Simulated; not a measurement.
**MnSb: which magnetic order is lowest**

Wanted: the moments of MnSb and the energy of each order that was tried.

Main program and level: unnamed code; PBE; plane-wave spin-polarised DFT, collinear, PAW, self-consistent single point; PAW set soft_1.

Most raw output is cut from this account.

## Step 1: The structure

The structure is hexagonal, space group P6_3/mmc (No. 194). Conventional cell: a = 4.140 Å, b = 4.140 Å, c = 5.790 Å, α = 90.00°, β = 90.00°, γ = 120.00°. Mn has 6 Sb at 2.79 Å and 2 Mn at 2.90 Å nearest. Nearest to Sb lie 6 Mn at 2.79 Å. Farther neighbours are not listed.

## Step 2: Order 1, typed as ferro ++

The density is converged from the given moments; the state reached depends on that start.

All moments start parallel, the simplest order.

Contents of input.yaml:

```yaml
crystal:
  lattice:
    - [4.14, 0.0, 0.0]
    - [-2.07, 3.5853451717, 0.0]
    - [0.0, 0.0, 5.79]
  atoms:
    - { symbol: Mn, position: [0.0, 0.0, 0.0], spin: 3.5 }
    - { symbol: Mn, position: [0.0, 0.0, 0.5], spin: 3.5 }
    - { symbol: Sb, position: [0.3333333333, 0.6666666667, 0.25] }
    - { symbol: Sb, position: [0.6666666667, 0.3333333333, 0.75] }
magnetization:
  spin_polarized: true
kpoints:
  mp_grid: { grid: [8, 8, 8] }
hamiltonian:
  xc: pbe
  pseudopotentials: { kind: paw, paw: { folder: soft_1 } }
scf:
  occupations: { method: fermi_dirac, width: 0.05 }
  lower_state_search: "off"
checkpoint:
  write: ground.run
  compress: false
  write_wavefunctions: false
  write_every: 100000
output:
  write_density: true
  write_potential: true
  elf: true
  volumetric_format: npy
```

Started as:

```
$ dft run input.yaml --threads 4 --pin off --max-ram 8192MiB --backend cpu --events-out ev --progress --plain --runs-dir out
```

Elapsed: 2.4 s, on 4 threads of AMD EPYC 9R45, shared host; peak memory 0.59 GiB.

Site moment by atom:

```
atom  site moment (μB)
 Mn1              3.43
 Mn2              3.43
 Sb3             -0.13
 Sb4             -0.13
```

The run ends ferromagnetic, with moments up to 3.43 μB.

Spin density in the ac plane at fractional y = 0.000, with atoms of Mn within 0.2 Å of it.

Ten even steps from '_' (0.0 e/Å³) to '@' (6.3 e/Å³), each cell a mean:
```
**--____________________..==
::..______________________..
____________________________
____________________________
____________________________
____________________________
____________________________
::..______________________..
##==..__________________..++
@@++..__________________::**
--::____________________..::
____________________________
____________________________
____________________________
____________________________
____________________________
____________________________
++::____________________..--
@@++..__________________::**
```
Columns run along a (4.1 Å), rows up along c (5.8 Å). Atoms in or near the plane, at fractional coordinates: Mn at (0.00, 0.00), Mn at (0.00, 0.50).

Valence density in the ac plane at fractional y = 0.000, with atoms of Mn within 0.2 Å of it. It is the smooth field of the valence electrons, not physical close to the nuclei.

Values in e/Å³, 19 rows by 14 columns, each cell a mean:
```
18 10  2  0  0  0  0  0  0  0  0  1  4 13
 6  3  1  0  0  0  0  0  0  0  0  0  2  4
 1  1  0  0  0  0  0  0  0  0  0  0  0  1
 0  0  0  0  0  0  0  0  0  0  0  0  0  0
 0  0  0  0  0  0  0  0  0  0  0  0  0  0
 0  0  0  0  0  0  0  0  0  0  0  0  0  0
 1  1  0  0  0  0  0  0  0  0  0  0  0  1
 7  4  1  0  0  0  0  0  0  0  0  0  2  5
21 12  2  1  0  0  0  0  0  0  0  1  5 15
25 14  3  1  0  0  0  0  0  0  0  1  6 18
11  7  1  0  0  0  0  0  0  0  0  1  3  8
 2  1  0  0  0  0  0  0  0  0  0  0  1  2
 0  0  0  0  0  0  0  0  0  0  0  0  0  0
 0  0  0  0  0  0  0  0  0  0  0  0  0  0
 0  0  0  0  0  0  0  0  0  0  0  0  0  0
 1  0  0  0  0  0  0  0  0  0  0  0  0  0
 3  2  1  0  0  0  0  0  0  0  0  0  1  2
14  8  2  0  0  0  0  0  0  0  0  1  4 10
26 15  3  1  0  0  0  0  0  0  0  1  6 19
```
Columns run along a (4.1 Å), rows up along c (5.8 Å). Atoms in or near the plane, at fractional coordinates: Mn at (0.00, 0.00), Mn at (0.00, 0.50).

ELF in the ac plane at fractional y = 0.000, with atoms of Mn within 0.2 Å of it. It is the smooth field of the valence electrons, not physical close to the nuclei.

Ten even steps from '_' (0.16) to '@' (0.78), each cell a mean:
```
%%##--____::::::::..____==##
++==..__::----------..__::==
..____..==++====++++--..____
__..::--++++====++++==--..__
::::--==++++======++++==::::
____..--++++====++++==--..__
::..__..--==========::____..
**==..__..----------____::++
@@##--____..::::::..__..++%%
@@%%--____..........__..++%%
##++::__..::------::____--**
--::____--==========::____::
______::==++====++++==::____
..::--==++++======++++==::..
....::==++++======++++--::..
______::==++====++++--..____
--::____::==========..__..::
%%**::__..::::::::::____==##
@@%%--____..........__..++%%
```
Columns run along a (4.1 Å), rows up along c (5.8 Å). Atoms in or near the plane, at fractional coordinates: Mn at (0.00, 0.00), Mn at (0.00, 0.50).

## Step 3: Start 2: antiferro +−

Opposed moments come next; the k mesh has the same density, so that energies compare.

input.yaml, the sections that differ from step 2:

```yaml
crystal:
  lattice:
    - [4.14, 0.0, 0.0]
    - [-2.07, 3.5853451717, 0.0]
    - [0.0, 0.0, 5.79]
  atoms:
    - { symbol: Mn, position: [0.0, 0.0, 0.0], spin: 3.5 }
    - { symbol: Mn, position: [0.0, 0.0, 0.5], spin: -3.5 }
    - { symbol: Sb, position: [0.3333333333, 0.6666666667, 0.25] }
    - { symbol: Sb, position: [0.6666666667, 0.3333333333, 0.75] }
# magnetization, kpoints, hamiltonian, scf, checkpoint: as in step 2
# output: removed
```

Elapsed: 2.6 s, on 4 threads; peak memory 0.66 GiB.

Site moment by atom:

```
atom  site moment (μB)
 Mn1              3.36
 Mn2             -3.36
 Sb3              0.00
 Sb4              0.00
```

The run ends antiferromagnetic, with moments up to 3.36 μB, 54.9 meV an atom above the first run in free energy.

## Step 4: Start 3: antiferro q=(0,1/2,0) +−+−

Wavevectors q are in fractions of the reciprocal vectors of the first cell as typed.

This order needs a doubled cell of 8 atoms.

input.yaml, the sections that differ from step 3:

```yaml
crystal:
  lattice:
    - [4.14, 0.0, 0.0]
    - [-4.14, 7.1706903434, 0.0]
    - [0.0, 0.0, 5.79]
  atoms:
    - { symbol: Mn, position: [0.0, 0.0, 0.0], spin: 3.5 }
    - { symbol: Mn, position: [0.0, 0.5, 0.0], spin: -3.5 }
    - { symbol: Mn, position: [0.0, 0.0, 0.5], spin: 3.5 }
    - { symbol: Mn, position: [0.0, 0.5, 0.5], spin: -3.5 }
    - { symbol: Sb, position: [0.3333333333, 0.3333333334, 0.25] }
    - { symbol: Sb, position: [0.3333333333, 0.8333333333, 0.25] }
    - { symbol: Sb, position: [0.6666666667, 0.1666666666, 0.75] }
    - { symbol: Sb, position: [0.6666666667, 0.6666666666, 0.75] }
kpoints:
  mp_grid: { grid: [8, 4, 8] }
# magnetization, hamiltonian, scf, checkpoint: as in step 3
```

Elapsed: 9.8 s, on 4 threads; peak memory 1.5 GiB.

Site moment by atom:

```
atom  site moment (μB)
 Mn1              3.24
 Mn2             -3.24
 Mn3              3.24
 Mn4             -3.24
 Sb5              0.03
 Sb6             -0.03
 Sb7             -0.03
 Sb8              0.03
```

The run ends antiferromagnetic, with moments up to 3.24 μB, 43.9 meV an atom above the first run in free energy.

## Step 5: Start 4: antiferro q=(0,0,1/2) +−+−

A self-consistent run from these starting moments shows which magnetic state they lead to.

The cell is doubled to 8 atoms to hold this order.

This run holds the same structure in another cell (b 8.280 → 4.140 Å, c 5.790 → 11.580 Å).

input.yaml, the sections that differ from step 4:

```yaml
crystal:
  lattice:
    - [4.14, 0.0, 0.0]
    - [-2.07, 3.5853451717, 0.0]
    - [0.0, 0.0, 11.58]
  atoms:
    - { symbol: Mn, position: [0.0, 0.0, 0.0], spin: 3.5 }
    - { symbol: Mn, position: [0.0, 0.0, 0.5], spin: -3.5 }
    - { symbol: Mn, position: [0.0, 0.0, 0.25], spin: 3.5 }
    - { symbol: Mn, position: [0.0, 0.0, 0.75], spin: -3.5 }
    - { symbol: Sb, position: [0.3333333333, 0.6666666667, 0.125] }
    - { symbol: Sb, position: [0.3333333333, 0.6666666667, 0.625] }
    - { symbol: Sb, position: [0.6666666667, 0.3333333333, 0.375] }
    - { symbol: Sb, position: [0.6666666667, 0.3333333333, 0.875] }
kpoints:
  mp_grid: { grid: [8, 8, 4] }
# magnetization, hamiltonian, scf, checkpoint: as in step 4
```

It took 3.5 s on 4 threads; peak memory 0.9 GiB.

The run ends antiferromagnetic, with moments up to 3.37 μB, 23.5 meV an atom above the first run in free energy.

## Step 6: Run 5 (antiferro q=(0,1/2,1/2) +−+−)

This order needs a doubled cell of 8 atoms.

This run holds the same structure in another cell (b 4.140 → 8.280 Å, c 11.580 → 7.118 Å, α 90.0 → 54.4°, β 90.0 → 106.9°).

input.yaml, the sections that differ from step 5:

```yaml
crystal:
  lattice:
    - [4.14, 0.0, 0.0]
    - [-4.14, 7.1706903434, 0.0]
    - [-2.07, 3.5853451717, 5.79]
  atoms:
    - { symbol: Mn, position: [0.0, 0.0, 0.0], spin: 3.5 }
    - { symbol: Mn, position: [0.0, 0.5, 0.0], spin: -3.5 }
    - { symbol: Mn, position: [0.0, 0.75, 0.5], spin: 3.5 }
    - { symbol: Mn, position: [0.0, 0.25, 0.5], spin: -3.5 }
    - { symbol: Sb, position: [0.3333333333, 0.2083333333, 0.25] }
    - { symbol: Sb, position: [0.3333333333, 0.7083333333, 0.25] }
    - { symbol: Sb, position: [0.6666666667, 0.7916666666, 0.75] }
    - { symbol: Sb, position: [0.6666666667, 0.2916666666, 0.75] }
kpoints:
  mp_grid: { grid: [8, 4, 8] }
# magnetization, hamiltonian, scf, checkpoint: as in step 5
```

It took 4.6 s on 4 threads; peak memory 1.2 GiB; 18 s of CPU time.

The run ends antiferromagnetic, with moments up to 3.33 μB, 55.0 meV an atom above the first run in free energy.

## Step 7: Start 6: antiferro q=(0,1/2,0) +−−+

The cell is doubled to 8 atoms to hold this order.

input.yaml, the sections that differ from step 6:

```yaml
crystal:
  lattice:
    - [4.14, 0.0, 0.0]
    - [-4.14, 7.1706903434, 0.0]
    - [0.0, 0.0, 5.79]
  atoms:
    - { symbol: Mn, position: [0.0, 0.0, 0.0], spin: 3.5 }
    - { symbol: Mn, position: [0.0, 0.5, 0.0], spin: -3.5 }
    - { symbol: Mn, position: [0.0, 0.0, 0.5], spin: -3.5 }
    - { symbol: Mn, position: [0.0, 0.5, 0.5], spin: 3.5 }
    - { symbol: Sb, position: [0.3333333333, 0.3333333334, 0.25] }
    - { symbol: Sb, position: [0.3333333333, 0.8333333333, 0.25] }
    - { symbol: Sb, position: [0.6666666667, 0.1666666666, 0.75] }
    - { symbol: Sb, position: [0.6666666667, 0.6666666666, 0.75] }
# magnetization, kpoints, hamiltonian, scf, checkpoint: as in step 6
```

It took 4.6 s on 4 threads; peak memory 1.4 GiB; 16 s of CPU time.

The run ends antiferromagnetic, with moments up to 3.40 μB, 47.6 meV an atom above the first run in free energy.

## Step 8: Ranking

Lowest of the starts tried; no proof of the ground state. Ranking, by row:

```
                 typed order        final state  order kept  energy over the lowest (meV an atom)  energy (meV a magnetic atom)  largest moment (μB)  net moment (μB a cell)  atoms
                    ferro ++      ferromagnetic         yes                                     0                             0                3.428                   6.694      4
  antiferro q=(0,0,1/2) +-+-  antiferromagnetic         yes                                 23.49                         46.98                 3.37                       0      8
  antiferro q=(0,1/2,0) +-+-  antiferromagnetic         yes                                 43.86                         87.72                3.243                       0      8
  antiferro q=(0,1/2,0) +--+  antiferromagnetic         yes                                 47.63                         95.27                3.404                       0      8
                antiferro +-  antiferromagnetic         yes                                 54.87                         109.7                3.362                       0      4
antiferro q=(0,1/2,1/2) +-+-  antiferromagnetic         yes                                 54.98                           110                3.333                       0      8
```

## Step 9: Do the couplings give these energies?

Couplings from a run on the lowest state (constrained moments), the nearest shells, then any above a tenth of the largest J:

```
 pair  distance (Å)  mean J (meV)  range within the shell (meV)
Mn–Mn          2.90          19.8                             0
Mn–Mn          4.14          6.23                             0
Mn–Mn          5.05       0.00416                             0
Mn–Mn          5.79         -5.78                             0
Mn–Mn          7.12         0.308                             0
Mn–Mn          7.17        -0.893                             0
Mn–Mn          7.73          1.68                             0
Mn–Mn          8.28         0.346                             0
```

With E = −Σ J e·e over ordered pairs, summed pair by pair out to 11.58 Å, the orders cost (meV a magnetic atom):

```
                 typed order  self-consistent  from the couplings
                    ferro ++              0.0                 0.0
  antiferro q=(0,0,1/2) +-+-             47.0                72.5
  antiferro q=(0,1/2,0) +-+-             87.7                98.3
  antiferro q=(0,1/2,0) +--+             95.3               147.9
                antiferro +-            109.7               108.6
antiferro q=(0,1/2,1/2) +-+-            110.0                91.1
```

## Step 10: Outcome

```
lowest state found                : ferromagnetic (typed ferro ++)
largest site moment in that state : 3.43 μB
net moment a cell in that state   : 6.69 μB
next state                        : antiferromagnetic, 47.0 meV a magnetic atom higher
```

What this shows: Of the runs that finished, the ferromagnetic state from the start «ferro ++» lies lowest, with moments up to 3.43 μB, 47 meV a magnetic atom below the next, an antiferromagnetic state. The moments on Mn change by no more than 6 % between the orders, so they keep their size. The couplings rank the orders otherwise than the self-consistent runs; why was not tested.

Caveats: Only free energies at a smearing of 0.05 eV are compared; with states at the Fermi level the differences shift at zero width. Only 6 distinct end states were reached, which is no proof of the ground state: further patterns and wavevectors are not in the ranking. The cell is a database entry; whether it is the phase that this substance takes at low temperature was not checked, so the results belong to this structure alone. The program's own search for lower states was off in the run that this rests on.

[Logs and program files are shortened in this print: banners, set-up blocks, solver, clock and traceback lines can be left out without a mark of their own.]

[Logs are printed without paths, hosts, clocks, repeated set-up lines and the standing remarks that a program may print on its own settings, such as how far it seeks lower states.]

[Hosts, paths, dates, database ids (printed as entryN), source tags and the programs' standing remarks are cut or masked in the printed files.]

[Where a cell is said to come from a database of computed structures, the database is the Materials Project.]
